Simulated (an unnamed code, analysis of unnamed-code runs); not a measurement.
# Charge state +1 of La_Li in Li2ZnCl4 (Fd-3m), part 2 of 2

One charge state (+1) of a substitutional impurity in Li2ZnCl4 (Fd-3m), run in a cell of 56 host atoms with 1 Li taken out and 1 La put in.

unnamed code; plane-wave PAW DFT, PBEsol; relaxation and single points of a defect supercell at fixed charge in a uniform background.

So far: The structure; Geometry, PBEsol.

## (3) Single point on the relaxed structure

Level of this step: plane-wave PAW DFT, PBEsol; single point of a charged defect supercell on the structure relaxed with PBEsol; PAW set soft_1 (unnamed code).

This run also reports how far each state near the gap is spread, and the spin density at the nuclei.

Input file qp1_M1.point/input.yaml:

```yaml
crystal:
  checkpoint: "../qp1_M1.relax_smeared.run"
  host: checkpoint
total_charge: 1
basis:
  ecutwfc: 420
  xc_grid: 2
hamiltonian:
  xc: pbesol
  pseudopotentials: { kind: paw, paw: { folder: soft_1 }, xc_functional: pbe }
kpoints:
  mp_grid: { grid: [1, 1, 1] }
magnetization:
  spin_polarized: true
  initial_magnetization: 1
  spin_locking: { lock_magnetization: hard }
scf:
  occupations: { method: fermi_dirac, width: 0.01 }
  max_iter: 80
output:
  forces: true
  eigenvalues: true
  charged_corrections:
    epsilon: 3.24
    static_epsilon: 8.04
    defect_position: [0.625, 0.625, 0.625]
  eigenstates: { localisation: true }
  populations: true
  efg: {}
  band_densities: [{ bands: [v1, v1] }, { bands: [c1, c1] }]
  write_density: true
  write_potential: true
  volumetric_format: npy
  elf: true
checkpoint:
  read: "../qp1_M1.relax_smeared.run"
  write: "../qp1_M1.point.run"
  compress: false
  write_wavefunctions: false
  write_every: 100000
```

On the command line:

```sh
dft run input.yaml --threads 4 --pin off --max-ram 7536MiB --backend cpu --events-out ev --progress --plain --runs-dir out
```

Numbers of over 12 decimals in the logs are rounded to 6 here.

The log of the run:

```text
[...]
crystal.checkpoint: the structure is that of <dir>, a `relax` run, at its step 6: its result, under pbesol at a charge of 1 e; 56 atoms read, 0 with a starting moment; crystal.structure_sha256 for this input is
La: projections on atomic orbitals take those of the free atom [Kr 4d10] 4f0 5s2 5p6 5d1 6s2, of charge +0.00 (hamiltonian.pseudopotentials.projection_atoms); the dataset's partial waves leave at most 1.9e-5 of an orbital's norm unspanned inside its sphere
La: output.efg is read without spin–orbit coupling, which moves field gradients at and beside such atoms by some per cent and up to a factor of two; PAW files take it under magnetization.noncollinear and magnetization.spin_orbit
[...]
Crystal: 56 atoms, lattice volume = 1071.315 Å³
Basis set: ecut = 420 eV, 20863 PW (Γ), exchange–correlation on 144×144×144 points (8 copies of the dense FFT grid, shifted against one another)
Bands: 244, of which v1, the nominal top of the filled ones, is band 188 counted from 1 (187 counted from 0)
Symmetry: 1 space group operations
[...]
k-points: 1
[...]
Stability of the state it starts from, as read at its close in the collinear treatment: not read negative (Ritz values of 1 − χ₀K, real part plus size of imaginary part, from 1.1 to 1.4, by its mixing steps under no symmetry); [...]
Starting moments: Σ|m| = 1 μB on 56 of 56 sites; this step starts from the density that it was given
[...]
SCF iter   1: F=—  HF=-69490.043997 eV  |F-HF|=—  |Δ(HF+E_count)|=         —  Δρ=8.24e-7 (↑8.14e-7 ↓8.24e-7)  dr2=4.10e-8  dr2_m=1.40e-10  M=1.000 μB ∫|m|=1.096 μB  β_m=0.30  ethr=3.45e-11  ⟨swp⟩=4.0  Hψ=1209  notcnv=0
[...]
spin=Collinear: Resta preconditioning applied to the charge; magnetization (m = ρ↑ − ρ↓) channel mixes plain (no charge-response kernel on spin).
SCF iter   2: F=-69490.043997 eV  HF=-69490.043997 eV  |F-HF|=7.49e-9  |Δ(HF+E_count)|=   5.84e-9  Δρ=6.41e-7 (↑6.38e-7 ↓6.41e-7)  dr2=2.66e-8  dr2_m=8.20e-11  M=1.000 μB ∫|m|=1.096 μB  ethr=1.09e-11  ⟨swp⟩=7.0  Hψ=2396  notcnv=0
SCF 1 converged in 2 iterations: F = -69490.043997 eV  dr2 = 2.66e-8
[...]
SCF converged after 2 iterations
[...]
Magnetization: 1.0000 μB (188.0000 up, 187.0000 down)
Absolute magnetization: 1.1052 μB (∫|ρ↑−ρ↓|, with the PAW one-centre terms)
[...]
Per-site moments (μB) at R_I (Å): [(0.00207205, 0.992756), (0.00156899, 1.027066), (0.00156902, 1.027148), [... 53 left out ...]
Free energy (F): -69490.043997 eV
[...]
Internal energy: -69490.043997 eV  (E = F + TS)
E sigma→0 (E₀):  -69490.043997 eV
Entropy (-TS):   -0.000000 eV (-0.000 meV/atom)
Fermi energy:    6.502630 (↑ 6.564275, ↓ 4.604846) eV
[...]
--- Forces (eV/Å), atoms counted from 1 ---
  atom   1  Li    -0.00032678     0.00034692    -0.00128604
  atom   2  Li     0.00064639     0.00040087     0.00021140
  [... 1 atom left out ...]
  atom   4  Li     0.00017646    -0.00050462     0.00099649
  [... 1 atom left out ...]
  atom   6  Li     0.00001754    -0.00041780     0.00087595
  [... 5 atoms left out ...]
  atom  12  La    -0.00070122     0.00030273    -0.00003493
  [... 3 atoms left out ...]
  atom  16  Li     0.00136948    -0.00033115     0.00038186
  [... 9 atoms left out ...]
  atom  26  Cl     0.00098522    -0.00034485    -0.00032592
  [... 13 atoms left out ...]
  atom  40  Cl    -0.00136234     0.00053051     0.00032496
  [... 3 atoms left out ...]
  atom  44  Cl     0.00020775    -0.00023378     0.00034327
  [... 3 atoms left out ...]
  atom  48  Cl     0.00016578     0.00108762    -0.00061000
  [... 2 atoms left out ...]
  atom  51  Cl    -0.00000078     0.00001108    -0.00071752
  [... 4 atoms left out ...]
  atom  56  Cl    -0.00025838    -0.00075092     0.00078790
  max |Σ_I F_I| component: 2.04e-5 eV/Å
--- PAW observables at the nuclei: V_zz in 10²¹ V/m², potentials from the cell's mean, atoms counted from 1 ---
  [... 6 lines on atoms farther from the defect left out ...]
  atom   4  Li V_zz =    +0.051352   η = 0.2035   by run symmetry: allowed
            electrostatic potential = -166.283153 V   contact ρ = 92.888703 e/Å³   contact ρ_s (e/Å³): all electrons +0.020653, valence +0.020180
  [... 2 lines on atoms farther from the defect left out ...]
  atom   6  Li V_zz =    +0.051314   η = 0.2037   by run symmetry: allowed
[...]
atom  12  La V_zz =    -1.795109   η = 0.0072   by run symmetry: allowed
[...]
atom  16  Li V_zz =    +0.051348   η = 0.2017   by run symmetry: allowed
[...]
atom  26  Cl V_zz =    +9.537528   η = 0.0604   by run symmetry: allowed
[...]
atom  40  Cl V_zz =    +9.536326   η = 0.0602   by run symmetry: allowed
[...]
atom  44  Cl V_zz =    +9.529531   η = 0.0597   by run symmetry: allowed
[...]
atom  48  Cl V_zz =    +9.540081   η = 0.0601   by run symmetry: allowed
[...]
atom  51  Cl V_zz =    +9.534827   η = 0.0597   by run symmetry: allowed
[...]
atom  56  Cl V_zz =    +9.536132   η = 0.0604   by run symmetry: allowed
[...]
--- Charged-cell corrections in eV (Makov–Payne, q = +1.000 e, ε = 3.240 of the electrons, 8.040 with the ions) ---
[...]
E_corr1          = +0.616182  (monopole, q²α_M/2εL)
  F Makov-Payne    = n/a  (the rows are of the electrons' constant alone; dft place-levels tells what screens the charge)
[...]
--- Band table (eV) ---
[...]
--- Löwdin populations: 56 sites ---
  site symbol       q [e]    m [muB]
     0     Li      2.3500     0.0064
     1     Li      2.3513     0.0056
  [... 1 atom left out ...]
     3     Li      2.3500     0.0064
  [... 1 atom left out ...]
     5     Li      2.3500     0.0064
  [... 5 atoms left out ...]
    11     La     10.5077     0.3433
  [... 3 atoms left out ...]
    15     Li      2.3500     0.0064
  [... 9 atoms left out ...]
    25     Cl      7.3939     0.0005
  [... 13 atoms left out ...]
    39     Cl      7.3938     0.0005
  [... 3 atoms left out ...]
    43     Cl      7.3938     0.0005
  [... 3 atoms left out ...]
    47     Cl      7.3938     0.0005
  [... 2 atoms left out ...]
    50     Cl      7.3938     0.0005
  [... 4 atoms left out ...]
    55     Cl      7.3938     0.0005
  spilling = 0.006519 (of n_electrons = 375.000000)
--- Band densities, each state counted as filled ---
  window                                       electrons  max residual (eV)  cut levels
  bands: [v1, v1]                    1.000000 + 1.000000             1.6e-5           0
  bands: [c1, c1]                    1.000000 + 1.000000             2.4e-5           0
```

It took 19 s on 4 threads of Arm Neoverse V1, shared host; peak memory 1.7 GiB.

States next to the filling edge at the first k-point, on the run's own zero (eigenstates.tsv). The participation number counts the atoms that a state is spread over, of 56; bands count from 0.

| spin | band | energy (eV) | occupation | participation | largest share on | share |
| --- | --- | --- | --- | --- | --- | --- |
| down | 181 | 2.415 | 1.00 | 20.9 | Cl37 | 0.05 |
| down | 182 | 2.449 | 1.00 | 11.4 | Cl25 | 0.14 |
| down | 183 | 2.449 | 1.00 | 11.4 | Cl42 | 0.17 |
| down | 184 | 2.576 | 1.00 | 34.7 | Cl36 | 0.04 |
| down | 185 | 2.576 | 1.00 | 34.7 | Cl30 | 0.05 |
| down | 186 | 2.600 | 1.00 | 33.9 | Cl39 | 0.04 |
| down | 187 | 6.608 | 0.00 | 28.7 | La12 | 0.11 |
| down | 188 | 6.852 | 0.00 | 9.5 | La12 | 0.30 |
| down | 189 | 7.037 | 0.00 | 1.1 | La12 | 0.94 |
| down | 190 | 7.043 | 0.00 | 1.1 | La12 | 0.96 |
| down | 191 | 7.045 | 0.00 | 1.1 | La12 | 0.93 |
| up | 182 | 2.445 | 1.00 | 11.4 | Cl25 | 0.14 |
| up | 183 | 2.445 | 1.00 | 11.4 | Cl42 | 0.17 |
| up | 184 | 2.571 | 1.00 | 34.7 | Cl36 | 0.04 |
| up | 185 | 2.571 | 1.00 | 34.7 | Cl30 | 0.05 |
| up | 186 | 2.594 | 1.00 | 33.9 | Cl39 | 0.04 |
| up | 187 | 6.397 | 1.00 | 17.9 | La12 | 0.19 |
| up | 188 | 6.731 | 0.00 | 7.5 | La12 | 0.35 |
| up | 189 | 6.984 | 0.00 | 1.2 | La12 | 0.93 |
| up | 190 | 6.984 | 0.00 | 1.2 | La12 | 0.93 |
| up | 191 | 6.996 | 0.00 | 1.2 | La12 | 0.92 |
| up | 192 | 7.009 | 0.00 | 1.1 | La12 | 0.96 |

Under PBEsol at the zone centre alone, the highest filled state is spin up, spread over 18 of 56 atoms, and the lowest empty one, 0.21 eV above it, is spin down, spread over 29 of 56 atoms.

Löwdin populations of the atoms near the centre, and their excess over far atoms of the same element, which can also hold differences between inequivalent host sites (the log counts sites from 0):

| atom | distance from the centre (Å) | electrons | excess |
| --- | --- | --- | --- |
| La12 | 0.01 | 10.508 | - |
| Cl26 | 2.75 | 7.394 | -0.195 |
| Cl44 | 2.75 | 7.394 | -0.196 |
| Cl56 | 2.75 | 7.394 | -0.196 |
| Cl48 | 2.76 | 7.394 | -0.196 |
| Cl51 | 2.76 | 7.394 | -0.196 |
| Cl40 | 2.76 | 7.394 | -0.196 |
| Li6 | 3.78 | 2.350 | -0.002 |

The largest moments in the atoms' spheres: La12 0.10, Zn20 0.02, Zn18 0.02, Zn19 0.02, Zn23 0.02, Zn22 0.02 μB.

Contact couplings A = (2/3) μ0 ge μB gN μN ρs / (2S h), for each element's most abundant magnetic isotope:

| atom | isotope | distance from the centre (Å) | contact spin density (e/Å³) | A (MHz) |
| --- | --- | --- | --- | --- |
| Zn20 | 67Zn | 4.42 | 3.71 | 154.0 |
| Zn18 | 67Zn | 4.42 | 3.70 | 153.8 |
| Zn19 | 67Zn | 4.40 | 3.70 | 153.8 |
| Zn23 | 67Zn | 4.42 | 3.70 | 153.7 |
| Zn22 | 67Zn | 4.41 | 3.70 | 153.7 |
| Zn24 | 67Zn | 4.41 | 3.70 | 153.6 |
| Zn17 | 67Zn | 6.68 | 2.32 | 96.4 |
| Zn21 | 67Zn | 6.67 | 2.32 | 96.2 |
| Cl48 | 35Cl | 2.76 | 0.499 | 32.4 |
| Cl40 | 35Cl | 2.76 | 0.499 | 32.4 |

Spin density in the ac plane at fractional y = 0.625, through the centre, with atoms of Li and La and Cl within 0.45 Å of it.

Ten even steps from '_' (-0.28 × 1e-2 e/Å³) to '@' (1.75 × 1e-2 e/Å³), each cell a mean:
```
..........................::::::..__..::::................
........::::..............::::..____..==--................
........----....................__........................
....::----::......................::____....::::..........
......::......::::::............::......------::::........
............::::::::........::::--::..--++**==--::........
..........::::::::........::::++**==..**@@%%++--......::..
..................____..::::::++@@##..==@@##==::____--==::
................____..........::--::____::::::..__..::::..
................::==::____..--====....****--::......______
::::............::--..__..--++%%@@==..##%%++--::....__....
::::....................::--++####==..--==--::........::::
::......................::--======::..::::::..........::::
......::::..............::::::::..__..::..............::::
....----::......................____......................
....--::........................::--..____................
................................----..__..::::::..........
........................................::::::::..........
........................................::::::............
........................::..............::......::----::..
......................::--......................--::::....
..................::----::......................::::......
....................::::....::::::........................
..........................::::::::........................
```
Columns run along a (10.2 Å), rows up along c (10.2 Å). Atoms in or near the plane, at fractional coordinates: Li at (0.36, 0.36), Li at (0.89, 0.89), Li at (0.13, 0.13), La at (0.63, 0.63), Cl at (0.36, 0.62), Cl at (0.88, 0.12), Cl at (0.37, 0.13), Cl at (0.89, 0.63), Cl at (0.13, 0.37), Cl at (0.63, 0.89), Cl at (0.12, 0.88), Cl at (0.62, 0.36).

Electrostatic potential energy in the ac plane at fractional y = 0.625, through the centre, with atoms of Li and La and Cl within 0.45 Å of it. With pseudopotentials it is smooth inside the atoms' cores, unlike the true potential.

Values in eV, 13 rows by 16 columns, each cell a mean:
```
  5 -12 -15   4   9   9   9   8   5 -16 -23  -1   7   0  -6   4
  0 -33 -36  -7   8   9   9   9   3 -29 -36 -10   5 -11 -27  -3
  7  -4  -7   4   7   8   9   9   7  -1  -5   4   7   4   2   6
  9   9   8   7   5  -1   2   6   1 -13 -17  -3   5   2  -6   3
  7   9   9   8  -7 -35 -31  -1 -12 -30 -23 -23   1 -23 -37 -20
  7   9   9   9   0 -23 -19   2  -6 -28 -29 -14   3  -8 -22  -6
  7   6   6   9   8   6   6   7   5   0  -1   4   7   8   7   7
  4 -21 -28  -4   5  -9  -9   5   4 -19 -22   1   9   9   9   8
  4 -26 -33  -7   3 -18 -16   4   0 -32 -35  -6   8   9   9   9
  9   4   2   7   7   4   4   8   8   1  -2   5   7   7   8   9
  6  -4  -8   4   3 -21 -22   2   9   9   9   8   6 -13 -22  -1
  5 -15 -23   2  -1 -32 -34  -3   8   9   9   9   5 -27 -36 -12
  7   5   4   7   8   2   0   6   7   7   8   9   8   1  -5   5
```
Columns run along a (10.2 Å; values clipped at the 3rd and 97th percentile), rows up along c (10.2 Å). Atoms in or near the plane, at fractional coordinates: Li at (0.36, 0.36), Li at (0.89, 0.89), Li at (0.13, 0.13), La at (0.63, 0.63), Cl at (0.36, 0.62), Cl at (0.88, 0.12), Cl at (0.37, 0.13), Cl at (0.89, 0.63), Cl at (0.13, 0.37), Cl at (0.63, 0.89), Cl at (0.12, 0.88), Cl at (0.62, 0.36).

Valence density in the ac plane at fractional y = 0.625, through the centre, with atoms of Li and La and Cl within 0.45 Å of it. It is the smooth field of the valence electrons, not physical close to the nuclei.

Ten steps, logarithmic in the rise over the least value, from '_' (0.0 e/Å³) to '@' (5.5 e/Å³), each cell a mean:
```
::--++**++==--..____........::--==******==--......::::....
--++######**==::..________..::==**######**==::..--####==..
==**##****##++--..__________::==**##**##**==::..++@@@@**::
--++######**++--..__________..--**######**==::..--####--::
::==++****++--::....________..::==++++++==::..__..........
..::::------::::::::::::........::--==--::......::::::::..
....__........::--==++==--::..::==++**++==::::--==++++++--
--..________..--++**####**==--==**######**==--==**######++
--..________::==**##**####++==++########**++==++##****##**
--..________..==**##**##**++--++**######**++--++########**
::....______..::==******++--::--++******++--::--++****++==
::::::::::......::--====--::..::--======--......::------::
::--========::................::--======--..______........
::==**####**==::....==--....::--++******==::..__________..
--++##****##++--::**@@%%==..::++**######**==..__________..
--++####**##++--::**@@@@==..::++####**##**==::__________..
::==**####**==::..::====....::==**####**++--::..__________
..::--====--::....::----::....::--++++==--::::::::::::....
......::::....::--==++++==--......::::::..::::--==++++==::
::..--**++::..--++**####**==::..________....--++**####**==
--::**@@@@++::--**##****##++--..__________..--**##****##++
--..++%%%%==..--++########++--..__________..--++########++
::....--::....::==++****++==::..........__..::==******++==
..::::----::....::--------::::::::------::....::--====--::
```
Columns run along a (10.2 Å), rows up along c (10.2 Å). Atoms in or near the plane, at fractional coordinates: Li at (0.36, 0.36), Li at (0.89, 0.89), Li at (0.13, 0.13), La at (0.63, 0.63), Cl at (0.36, 0.62), Cl at (0.88, 0.12), Cl at (0.37, 0.13), Cl at (0.89, 0.63), Cl at (0.13, 0.37), Cl at (0.63, 0.89), Cl at (0.12, 0.88), Cl at (0.62, 0.36).

From the caveats of place-levels on the PBEsol run of this state at the zone centre alone, each cut to its opening words:

- charge +1 (1 μB): it parts from the run at its places by a charge that spreads by about 3.5 Å along one vector (1.8 Å or more is wide), by its potential at epsilon 3.24, taken [...]
- charge +1 (1 μB): its only k-point is the zone centre, where a defect's energies can be off by tenths of an eV or more
- charge +1 (1 μB): its alignment with the host at atomic sites is doubtful: the mean over the far sites moves by -0.0661 eV from their farther parts to their nearer, more than [...]
- charge +1 (1 μB): flagged: stability check not made

## (4) Outcome

| Quantity | Value |
| --- | --- |
| charge | +1 |
| total moment | 1.00 μB, locked in the input |
| energy gained in the first finished relaxation of this state as set up | 2.47 eV, from the randomly displaced start |
| largest displacement from the ideal sites | 0.23 Å |
| neighbours of La12 | Cl 2.75, Cl 2.75, Cl 2.75, Cl 2.75, Cl 2.75, Cl 2.75 Å |
| move of La12 off its site | 0.00 Å |
| highest filled state at the first k-point | spin up, spread over 18 of 56 atoms |
| lowest empty state at the first k-point | 0.21 eV above it, spin down, spread over 29 of 56 atoms |

At charge +1 the cell relaxes by 2.47 eV from its start (a figure that depends in part on that start) in its first finished relaxation; after the last one (PBEsol) atoms stand up to 0.23 Å from the ideal sites; at the first k-point the highest filled state is spread over 18 of 56 atoms and the lowest empty one lies 0.21 eV above it. place-levels (PBEsol) holds charge +1 at 1 μB, and puts (+2/+1) at 3.20 eV above the valence top, with a gap of 4.19 eV. The energy fell by 2.466 eV from the randomly displaced start; against the sites as typed, Cl40 ends farthest off, by 0.23 Å, once the mean shift is taken out. Against a neutral run at the same places, place-levels reads the difference in charge as wide (3.50 Å where it is widest against the cell, wide from 1.77 Å); the carrier so read can be that of either run. Under PBEsol the spin or a carrier reads as spread out; as far as it is, those hyperfine couplings shrink as the cell grows and aren't those of a centre alone. What this leaves open: sampling at the zone centre alone can move energies of charged and open-shell states by tenths of an eV or more in cells of this size; PBEsol makes the gap too small and tends to spread out bound carriers; spin–orbit coupling, which can matter with heavy atoms, is left out.

[Logs are printed without paths, hosts, clocks, repeated set-up lines and the standing remarks that a program may print on its own settings, such as how far it seeks lower states.]

[Hosts, paths, dates, database ids (printed as entryN), source tags and the programs' standing remarks are cut or masked in the printed files.]

[A defect's name tells the site on which it was built; relaxed atoms can leave that site.]

[For some hosts the program warned that the k-mesh of the response run may be too coarse for force constants and the static dielectric constant; such warnings are not shown here.]
